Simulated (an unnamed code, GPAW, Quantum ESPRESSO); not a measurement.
# Bands by layer and vacuum level of bilayer MgCl2, part 2 of 7

How far below the vacuum do the levels of bilayer MgCl2 lie, and where along the normal do they sit?

unnamed code, Quantum ESPRESSO 7.5 and GPAW 26.7.0; DFT, PBEsol, plane-wave PAW, default files, scalar-relativistic (the session's first sound run).

So far, gap on the k-mesh (eV): step 3 (relaxing the atoms) 5.04.

## (4) Bands by layer

This is the main run. States are solved along the surface zone's path and weighed by where they lie along the normal, since photoemission sees the top layers.

Contents of input.yaml:

```yaml
crystal:
  lattice:
    - [3.933483, 0.0, 0.0]
    - [0.0, 3.933483, 0.0]
    - [0.0, 0.0, 23.3262779046]
  atoms:
    - { symbol: Cl, position: [0.0, 0.5, 0.660348101] }
    - { symbol: Mg, position: [0.5, 0.5, 0.6045453828] }
    - { symbol: Cl, position: [0.5, 0.0, 0.5492981956] }
    - { symbol: Cl, position: [0.0, 0.5, 0.4507018044] }
    - { symbol: Mg, position: [0.5, 0.5, 0.3954546172] }
    - { symbol: Cl, position: [0.5, 0.0, 0.339651899] }
kpoints:
  mp_grid: { grid: [8, 8, 1] }
scf:
  occupations: { method: fermi_dirac, width: 0.02 }
  n_extra_bands: 10
hamiltonian:
  xc: pbesol
  pseudopotentials: { kind: paw }
output:
  forces: true
  write_potential: true
  volumetric_format: []
  efg: { contact_densities: true }
  dos:
    projected: true
    de: 0.05
    e_range: [-30, 12]
    method: { smearing: { sigma: 0.12, scheme: gaussian } }
  eigenstates:
    kpoints:
      - [0.5, 0.5, 0.0]
      - [0.475, 0.475, 0.0]
      - [0.45, 0.45, 0.0]
      - [0.425, 0.425, 0.0]
      - [0.4, 0.4, 0.0]
      - [0.375, 0.375, 0.0]
      # [... 40 more points ...]
      - [0.5, 0.42857143, 0.0]
      - [0.5, 0.46428571, 0.0]
    e_range: [-8.0, 6.0]
    unfold:
      supercell_matrix: [[1, 0, 0], [0, 1, 0], [0, 0, 1]]
      layers:
        axis: 3
        edges: [0.168171, 0.423078, 0.423178, 0.576822, 0.576922, 0.831828]
```

Started as:

```sh
$ dft run input.yaml --threads 4 --pin off --max-ram 12288MiB --backend cpu --events-out ev --progress --plain --runs-dir out
```

Numbers of over 12 decimals in the logs are rounded to 6 here.

The program printed:

```text
[...]
Crystal: 6 atoms, lattice volume = 360.911 Å³
Basis set: ecut = 420 eV, 7093 PW (Γ), exchange–correlation on 54×54×320 points (8 copies of the dense FFT grid, shifted against one another)
Bands: 34, of which v1, the nominal top of the filled ones, is band 24 counted from 1 (23 counted from 0)
Symmetry: 8 space group operations
[...]
k-points: 15 of 64
[...]
SCF iter   1: F=—  HF=-8077.750701 eV  |F-HF|=—  |Δ(HF+E_count)|=         —  Δρ=1.88e-3  dr2=1.79e-2  ethr=1.77e-3  ⟨swp⟩=9.2  Hψ=2929  notcnv=0  defer=1
[...]
SCF iter   7: F=-8077.748738 eV  HF=-8077.748738 eV  |F-HF|=9.30e-9  |Δ(HF+E_count)|=   2.31e-7  Δρ=1.72e-6  dr2=2.24e-8  ethr=2.08e-10  ⟨swp⟩=21.2  Hψ=4272  notcnv=0
SCF 1 converged in 7 iterations: F = -8077.748738 eV  dr2 = 2.24e-8
[...]
SCF converged after 7 iterations
Free energy (F): -8077.748738 eV
[...]
Internal energy: -8077.748738 eV  (E = F + TS)
E sigma→0 (E₀):  -8077.748738 eV
Fermi energy:    -1.747992 eV
[...]
--- Forces (eV/Å), atoms counted from 1 ---
  atom   1  Cl    -0.00000000     0.00000000     0.03757051
  atom   2  Mg    -0.00000000     0.00000000     0.04678079
  atom   3  Cl    -0.00000000     0.00000000     0.00835247
  atom   4  Cl     0.00000000     0.00000000    -0.00835247
  atom   5  Mg     0.00000000     0.00000000    -0.04678079
  atom   6  Cl    -0.00000000     0.00000000    -0.03757051
  max |Σ_I F_I| component: 2.47e-27 eV/Å
--- PAW observables at the nuclei: V_zz in 10²¹ V/m², potentials from the cell's mean, atoms counted from 1 ---
  atom   1  Cl V_zz =    +8.041829   η = 0.8599   by run symmetry: allowed
            electrostatic potential = -1766.826542 V   contact ρ = 24016.015298 e/Å³
  atom   2  Mg V_zz =    +0.729183   η = 0.0330   by run symmetry: allowed
            electrostatic potential = -1091.305090 V   contact ρ = 7762.549899 e/Å³
  atom   3  Cl V_zz =    +7.936011   η = 0.9986   by run symmetry: allowed
            electrostatic potential = -1766.786855 V   contact ρ = 24016.181440 e/Å³
  atom   4  Cl V_zz =    +7.936011   η = 0.9986   by run symmetry: allowed
            electrostatic potential = -1766.786855 V   contact ρ = 24016.181440 e/Å³
  atom   5  Mg V_zz =    +0.729183   η = 0.0330   by run symmetry: allowed
            electrostatic potential = -1091.305090 V   contact ρ = 7762.549899 e/Å³
  atom   6  Cl V_zz =    +8.041829   η = 0.8599   by run symmetry: allowed
            electrostatic potential = -1766.826542 V   contact ρ = 24016.015298 e/Å³
--- Band table (eV; the first three rows and the last of 15) ---
  k-point 0: bands = [... 20 lower, -4.4383, -4.4383, -4.3141, -4.3141, 0.7466, 1.5028, 2.1407, 2.3295, ... 6 higher]
  k-point 1: bands = [... 20 lower, -4.4496, -4.4214, -4.4022, -4.3138, 1.0729, 1.7233, 2.3486, 2.5798, ... 6 higher]
  k-point 2: bands = [... 20 lower, -4.6180, -4.4027, -4.3828, -4.3131, 1.7788, 2.0842, 2.8997, 3.2570, ... 6 higher]
  k-point 14: bands = [... 20 lower, -5.1618, -5.1618, -4.9085, -4.4648, 2.4128, 2.4128, 3.2349, 3.2349, ... 6 higher]
```

Elapsed: 9.6 s, on 4 threads of Intel Xeon Gold 6455B (Sapphire Rapids), shared host; peak memory 0.89 GiB; 37 s of CPU time.

Numbers from this step:

```yaml
free_energy: -8077.7487 eV
fermi_energy: -1.748 eV
zero_of_energy: valence-band maximum
share_of_occupied_states_in_no_projected_shell: 0.0084 of the occupied states in the window
```

A(k,E), total over k along the path and E. Zero: valence-band maximum.

Ten even steps from '_' (0.05 eV⁻¹) to '@' (5.31 eV⁻¹), each cell a mean:
```
========++==----::::::------::::::----........--****++======
----====--------==--::......::----::....::::::--::--====----
----::..____..::------======----::------::::..________::----
________________::::::::::::::::::..________________________
__________________..::::::::::..____________________________
______________________......________________________________
____________________________________________________________
____________________________________________________________
____________________________________________________________
____________________________________________________________
____________________________________________________________
____________________________________________________________
____________......................................__________
------==++++**##%%%%@@@@@@@@@@%%%%##########****++====------
%%%%%%%%%%######******++++++******##############%%@@@@@@%%%%
@@@@@@%%%%%%########%%@@@@@@@@%%######################%%@@@@
++++++++++++++**####****++******++====------====++++++++++++
::::----======--::............::--====------------------::::
------::....________________________..::::::::::::::--------
____________________________________________________________
____________________________________________________________
____________________________________________________________
```
Columns: k along the path (Å⁻¹) from 0 to 2.73; rows upwards: E (eV) from -5.16 to 8.00.

A(k,E), top over k along the path and E. Zero: valence-band maximum.

Values in eV⁻¹, 12 rows by 16 columns, each cell a mean:
```
0.65 0.76 0.78 0.64 0.51 0.40 0.42 0.40 0.49 0.65 0.35 0.22 0.48 0.85 0.78 0.65
0.45 0.29 0.12 0.24 0.53 0.58 0.53 0.58 0.52 0.31 0.22 0.18 0.11 0.09 0.28 0.45
0.04 0.03 0.03 0.03 0.10 0.31 0.43 0.36 0.17 0.04 0.03 0.02 0.02 0.02 0.03 0.04
0.02 0.02 0.02 0.02 0.03 0.04 0.07 0.05 0.03 0.02 0.02 0.02 0.02 0.02 0.02 0.02
0.02 0.02 0.02 0.02 0.02 0.03 0.03 0.03 0.02 0.02 0.02 0.02 0.02 0.02 0.02 0.02
0.03 0.03 0.03 0.03 0.03 0.04 0.04 0.04 0.04 0.04 0.04 0.04 0.03 0.03 0.03 0.03
0.07 0.08 0.09 0.10 0.12 0.14 0.15 0.16 0.16 0.17 0.17 0.17 0.14 0.10 0.08 0.07
0.75 0.81 0.93 1.05 1.13 1.16 1.15 1.16 1.18 1.19 1.23 1.24 1.22 1.09 0.85 0.75
1.44 1.37 1.26 1.18 1.20 1.29 1.36 1.30 1.08 0.84 0.71 0.68 0.76 1.00 1.31 1.44
0.58 0.62 0.66 0.63 0.53 0.39 0.32 0.37 0.56 0.73 0.75 0.73 0.73 0.69 0.62 0.58
0.20 0.16 0.10 0.07 0.05 0.05 0.04 0.04 0.06 0.09 0.16 0.19 0.17 0.15 0.18 0.20
0.03 0.03 0.03 0.02 0.02 0.02 0.02 0.02 0.02 0.02 0.03 0.03 0.03 0.03 0.03 0.03
```
Columns: k along the path (Å⁻¹) from 0 to 2.73; rows upwards: E (eV) from -5.16 to 8.00.

A(k,E), middle over k along the path and E. Zero: valence-band maximum.

Ten even steps from '0' (0.02 eV⁻¹) to '9' (2.34 eV⁻¹), each cell a mean:
```
333333331000000012200012543333
223322223311011331011122223322
321000121234443212322210000123
000000001111111121000000000000
000000000111111100000000000000
000000000000100000000000000000
000000000000000000000000000000
000000000000000000000000000000
000000000000000000000000000000
000000000000000000000000000000
000000000000000000000000000000
000000000000000000000000000000
000001111111111111111111100000
334456778899999888777776554433
566555555554444555566666676665
999888765678887766666666667899
555444567876566654443344555555
222345542111111234322222222222
333321000000000001123333333333
000000000000000000000000000000
000000000000000000000000000000
000000000000000000000000000000
```
Columns: k along the path (Å⁻¹) from 0 to 2.73; rows upwards: E (eV) from -5.16 to 8.00.

Peaks of A(k,E) at the labelled points: for each region the eleven nearest the zero at most, each over 6 % of that point's highest, and the highest may be left out; weight and spread sum the levels within three half widths or 0.3 eV, so near peaks share levels. Peaks of the spectral function, the first 40 of 58 rows:

```csv
point,weight on,E (eV),A (1/eV),weight near the peak,rms spread of levels (eV)
M,total,-3.12,2.162,2,0.185
M,total,-2.78,2.275,2,0.185
M,total,-1.56,4.715,6,0.326
M,total,-1.08,6.814,8,0.316
M,total,-0.22,2.444,2,0.222
M,total,6.7,3.402,2,0
M,total,7.52,3.516,2,0
M,top,-2.78,0.723,0.55,0.178
M,top,-1.96,0.873,0.759,0.204
M,top,-1.54,1.13,1.53,0.348
M,top,-0.9,2.211,2.035,0.191
M,top,6.7,1.093,0.642,0
M,top,7.52,1.144,0.65,0
M,middle,-3.12,1.141,0.899,0.174
M,middle,-1.56,2.453,2.936,0.296
M,middle,-1.12,2.826,3.126,0.305
M,middle,-0.18,1.224,0.865,0.202
M,middle,6.7,1.214,0.715,0
M,middle,7.52,1.226,0.699,0
Γ,total,-1.38,6.488,6,0.241
Γ,total,-0.1,6.668,5,0.124
Γ,total,5.04,1.797,1,0
Γ,total,5.8,1.981,1,0
Γ,total,6.52,2.839,2,0.094
Γ,total,7.94,2.988,3,0.246
Γ,top,-1.3,1.979,1.867,0.259
Γ,top,-0.1,1.858,1.391,0.125
Γ,top,5.04,0.554,0.303,0
Γ,top,5.8,0.799,0.44,0
Γ,top,6.58,0.734,0.489,0.092
Γ,top,7.96,0.92,0.832,0.223
Γ,middle,-1.44,3.023,2.748,0.292
Γ,middle,-0.1,2.948,2.216,0.121
Γ,middle,5.04,0.68,0.393,0
Γ,middle,5.82,0.368,0.118,0
Γ,middle,6.46,1.399,1.017,0.092
X,total,-2.98,2.214,2,0.172
X,total,-2.68,2.325,2,0.172
X,total,-2,2.337,2,0.271
X,total,-1.16,4.889,6,0.304
```

The DOS has structure finer than the step of the table below, so its rows give means over 1 eV, whole bins alone (the curve runs from -14.9 to 9.27 eV). Peaks (eV: height): total -12.6: 21.8, -1.4: 15.2, -0.8: 12.4, -0.1: 17.9; Cl 3p -1.9: 7.06, -1.4: 14.8, -0.8: 12.2, -0.1: 17.7; Cl 3s -12.6: 21.3; Mg 3s 6.4: 1.31, 7.0: 1.74, 7.8: 0.905, 8.7: 1.07; Mg 3p* 7.7: 4.31, 8.2: 6.71, 8.6: 6.52, 9.2: 6.73.

* holds the states left over by the projection beside any projected weight of its own. Table of DOS by E, zero at the valence-band maximum; means over each step; values in states/eV/cell:

```csv
E (eV),total,Cl 3p,Cl 3s,Mg 3s,Mg 3p*
-14,3.6e-5,0,2.9e-5,6.2e-6,0
-13,7.23,0.0234,6.85,0.351,4.6e-4
-12,0.767,0.00217,0.758,0.00502,6.1e-5
-11,0,0,0,0,0
-10,0,0,0,0,0
-9,0,0,0,0,0
-8,0,0,0,0,0
-7,0,0,0,0,0
-6,0,0,0,0,0
-5,0,0,0,0,0
-4,0,0,0,2.1e-6,0
-3,2.40,1.98,0.0310,0.371,0.0217
-2,5.46,5.11,0.0545,0.208,0.0816
-1,9.81,9.62,0.0276,0.0334,0.129
0,6.33,6.28,0.00562,0.00492,0.0382
1,0,0,0,0,0
2,0,0,0,0,0
3,0,0,0,0,0
4,0,0,0,0,0
5,0.150,0.0146,0.0219,0.106,0.00769
6,0.982,0.118,0.0871,0.586,0.192
7,3.51,0.254,0.0986,1.09,2.07
8,5.17,0.175,0.0271,0.508,4.46
```

This run's widths, added to any smearing of the DOS itself: Gaussian 0.2 eV, Lorentzian 0.1 eV plus 0.08 an eV of depth. Table of intensity by binding energy, zero at the valence-band maximum; values in % of the maximum within 13 eV:

```csv
binding energy (eV),21.2 eV,60 eV,1486.7 eV,9251.7 eV
-1,1.65,1.78,1.25,0.332
0,75.6,72.0,49.3,6.54
1,75.8,80.5,47.4,6.68
2,40.2,38.4,28.7,5.47
3,15.1,14.5,12.2,3.07
4,1.37,1.65,1.44,0.644
5,0.563,0.937,0.964,0.643
6,0.318,0.814,0.971,0.791
7,0.207,0.890,1.18,1.06
8,0.146,1.15,1.62,1.53
9,0.109,1.72,2.51,2.44
10,0.0843,3.08,4.56,4.51
11,0.0673,7.34,10.9,10.8
12,-,30.5,44.7,44.5
13,-,52.1,81.9,82.2
14,-,11.2,17.9,17.9
```

Maxima picked by a test of local sharpness, so broad peaks and shoulders can be missing; peaks within 0.45 eV of a curve's cut are left out. Valence peaks, by row:

```csv
photon energy (eV),binding energy (eV),height (% of the maximum within 13 eV),main shell,its share (%)
21.2,2.608,27.17,Cl 3p,99.32
21.2,1.408,89.24,Cl 3p,99.96
21.2,0.8077,89.91,Cl 3p,99.98
21.2,0.1577,100,Cl 3p,99.99
60,12.66,66.22,Cl 3s,99.08
60,2.608,28.7,Cl 3p,91.72
60,1.408,90.92,Cl 3p,98.6
60,0.8077,100,Cl 3p,99.16
60,0.1577,93.43,Cl 3p,99.6
1487,12.71,100,Cl 3s,99.28
1487,2.608,20.53,Cl 3p,83.68
1487,1.408,57.55,Cl 3p,97.2
1487,0.8077,54.55,Cl 3p,98.11
1487,0.1577,65.65,Cl 3p,99.17
9252,12.71,100,Cl 3s,99.56
9252,2.608,5.005,Cl 3p,42.84
9252,1.408,8.457,Cl 3p,82.12
9252,0.8077,7.496,Cl 3p,86.94
9252,0.1577,8.724,Cl 3p,93.9
```

The planar mean, electrostatic potential oscillates, so the rows of the table below give means over windows of 1 Å about each position, cut where the curve ends. Its maxima inside the range that stand out by 2 % of the span (Å: eV): 8.6: 0.573, 9.8: 0.404, 11.7: 6.89, 13.6: 0.404, 14.7: 0.573. Its minima: 8.0: -1.10, 9.2: -2.33, 10.4: -1.12, 13.0: -1.12, 14.1: -2.33, 15.3: -1.10.

From the valence-band maximum. The planar mean, electrostatic potential by z; means over each step:

```csv
z (Å),"planar mean, electrostatic potential (eV)"
0,8.05
1,8.05
2,8.05
3,8.05
4,8.05
5,8.04
6,7.97
7,5.96
8,-0.230
9,-1.02
10,-0.412
11,2.75
12,5.02
13,-0.398
14,-1.17
15,-0.339
16,3.67
17,7.83
18,8.04
19,8.05
20,8.05
21,8.05
22,8.05
23,8.05
```

The intensity has structure finer than the step of the table below, so its rows give means over 1 eV, whole bins alone (the curve runs from -14.9 to 1.47 eV). Peaks (eV: height): Cl K-beta -0.8: 99.9; Cl K-beta, E along x -1.3: 96.8, -0.2: 99.4; Cl K-beta, E along y -1.3: 96.8, -0.2: 99.4; Cl K-beta, E along z -0.8: 140; Cl L2,3 -12.7: 99.5.

Shapes are the site's partial DOS without matrix elements, which overweights lines from ligand s bands. Intensity against emission energy less the core level's binding energy, zero at the valence-band maximum; means over each step; values in % of the unpolarised maximum:

```csv
emission energy less the core level's binding energy (eV),Cl K-beta,"Cl K-beta, E along x","Cl K-beta, E along y","Cl K-beta, E along z","Cl L2,3","Mg L2,3"
-14,0.264,0.240,0.240,0.313,19.6,8.13
-13,0.369,0.303,0.303,0.502,76.3,29.1
-12,0.391,0.344,0.344,0.486,48.7,12.8
-11,0.409,0.398,0.398,0.431,11.4,3.11
-10,0.489,0.491,0.491,0.485,4.56,1.35
-9,0.620,0.630,0.630,0.600,2.43,0.788
-8,0.822,0.842,0.842,0.783,1.51,0.563
-7,1.15,1.19,1.19,1.08,1.03,0.488
-6,1.75,1.82,1.82,1.60,0.747,0.536
-5,3.03,3.22,3.22,2.65,0.575,0.835
-4,7.13,7.93,7.93,5.52,0.489,2.76
-3,27.0,31.3,31.3,18.4,1.05,56.2
-2,65.1,66.6,66.6,62.1,1.54,39.7
-1,98.5,87.0,87.0,122,0.921,7.67
0,70.8,74.5,74.5,63.4,0.382,1.60
```

Recipe: projected DOS times atomic cross section and asymmetry factor (linear light, 0° from the polarisation), occupied states only, Fermi edge at 300 K, a Lorentzian width of 0.1 eV growing by 0.08 eV per eV of binding energy, and a resolution of 0.2 eV. Each atom is damped by exp[−depth/(λ cos θ)], θ = 75° from the normal, λ from the universal curve. Curves are cut 10 eV under the photon energy, above any shell that the free atom's threshold puts out of reach, or at the lower edge of the window: 11.2 eV at 21.2 eV, 15 eV at 60 eV, 15 eV at 1486.7 eV and 15 eV at 9251.7 eV. A star in tables and legends marks shells that hold the states left over by the projection (0.8 % of the filled ones), a stand-in for orbitals that the files don't project on. Matrix elements of the solid and inelastic losses aren't modelled, nor non-dipole terms, which matter above 3 keV.

Share of each shell in the spectrum's area (%), by photon energy:

```csv
shell,21.2 eV,60 eV,1486.7 eV,9251.7 eV
Cl 3s,0.0,38.0,59.3,91.3
Cl 3p,99.9,61.1,39.6,7.6
```

Cross sections used, in Mb an electron:

```csv
shell,21.2 eV,60 eV,1486.7 eV,9251.7 eV
Cl 3s,-,0.20,0.0012,1.4e-5
Cl 3p,2.7,0.18,3.8e-4,8.2e-7
```

Regions along c: top from 13.5 to 19.4 Å, middle from 9.9 to 13.5 Å.

States with weight above 0.08 nearest the zero at M of the zone, within the window kept, -3.1 to 8.1 eV (levels that the program groups as degenerate share a row):

```csv
E (eV),"weight, total","weight, top","weight, middle"
-3.14,1.00,0.20,0.60
-2.77,1.00,0.35,0.30
-1.99,1.00,0.36,0.28
-1.58,1.00,0.17,0.65
-1.57,1.00,0.23,0.55
-1.19,1.00,0.37,0.26
-1.09,2.00,0.40,1.19
-0.87,2.00,0.89,0.22
-0.62,1.00,0.37,0.25
-0.17,1.00,0.19,0.61
```

States with weight above 0.08 nearest the zero at Γ of the zone, within the window kept, -3.1 to 8.1 eV (levels that the program groups as degenerate share a row):

```csv
E (eV),"weight, total","weight, top","weight, middle"
-2.02,1.00,0.26,0.48
-1.72,1.00,0.36,0.27
-1.45,2.00,0.23,1.53
-1.29,2.00,0.89,0.23
-0.92,1.00,0.39,0.23
-0.36,1.00,0.29,0.42
-0.15,2.00,0.54,0.91
-0.02,2.00,0.56,0.89
5.04,1.00,0.30,0.39
5.79,1.00,0.44,0.12
```

States with weight above 0.08 nearest the zero at X of the zone, within the window kept, -3.1 to 8.1 eV (levels that the program groups as degenerate share a row):

```csv
E (eV),"weight, total","weight, top","weight, middle"
-2.02,1.00,0.17,0.56
-1.47,1.00,0.31,0.24
-1.24,1.00,0.12,0.88
-1.15,1.00,0.00,0.00
-0.95,1.00,0.18,0.29
-0.67,1.00,0.42,0.24
-0.62,1.00,0.19,0.45
-0.14,1.00,0.21,0.55
-0.07,1.00,0.01,0.89
0.00,1.00,0.99,0.01
```

The largest force component on a free atom is 0.047 eV/Å, a little over the usual target of 0.03 eV/Å.

(Continued in part 3 of 7.)

[Logs are printed without paths, hosts, clocks, repeated set-up lines and the standing remarks that a program may print on its own settings, such as how far it seeks lower states.]

[Hosts, paths, dates, database ids (printed as entryN), source tags and the programs' standing remarks are cut or masked in the printed files.]

[Maps of the electrostatic potential energy from the unnamed code leave out the sawtooth potential of an applied field or a dipole correction, so their vacuum need not be flat; work functions include it.]
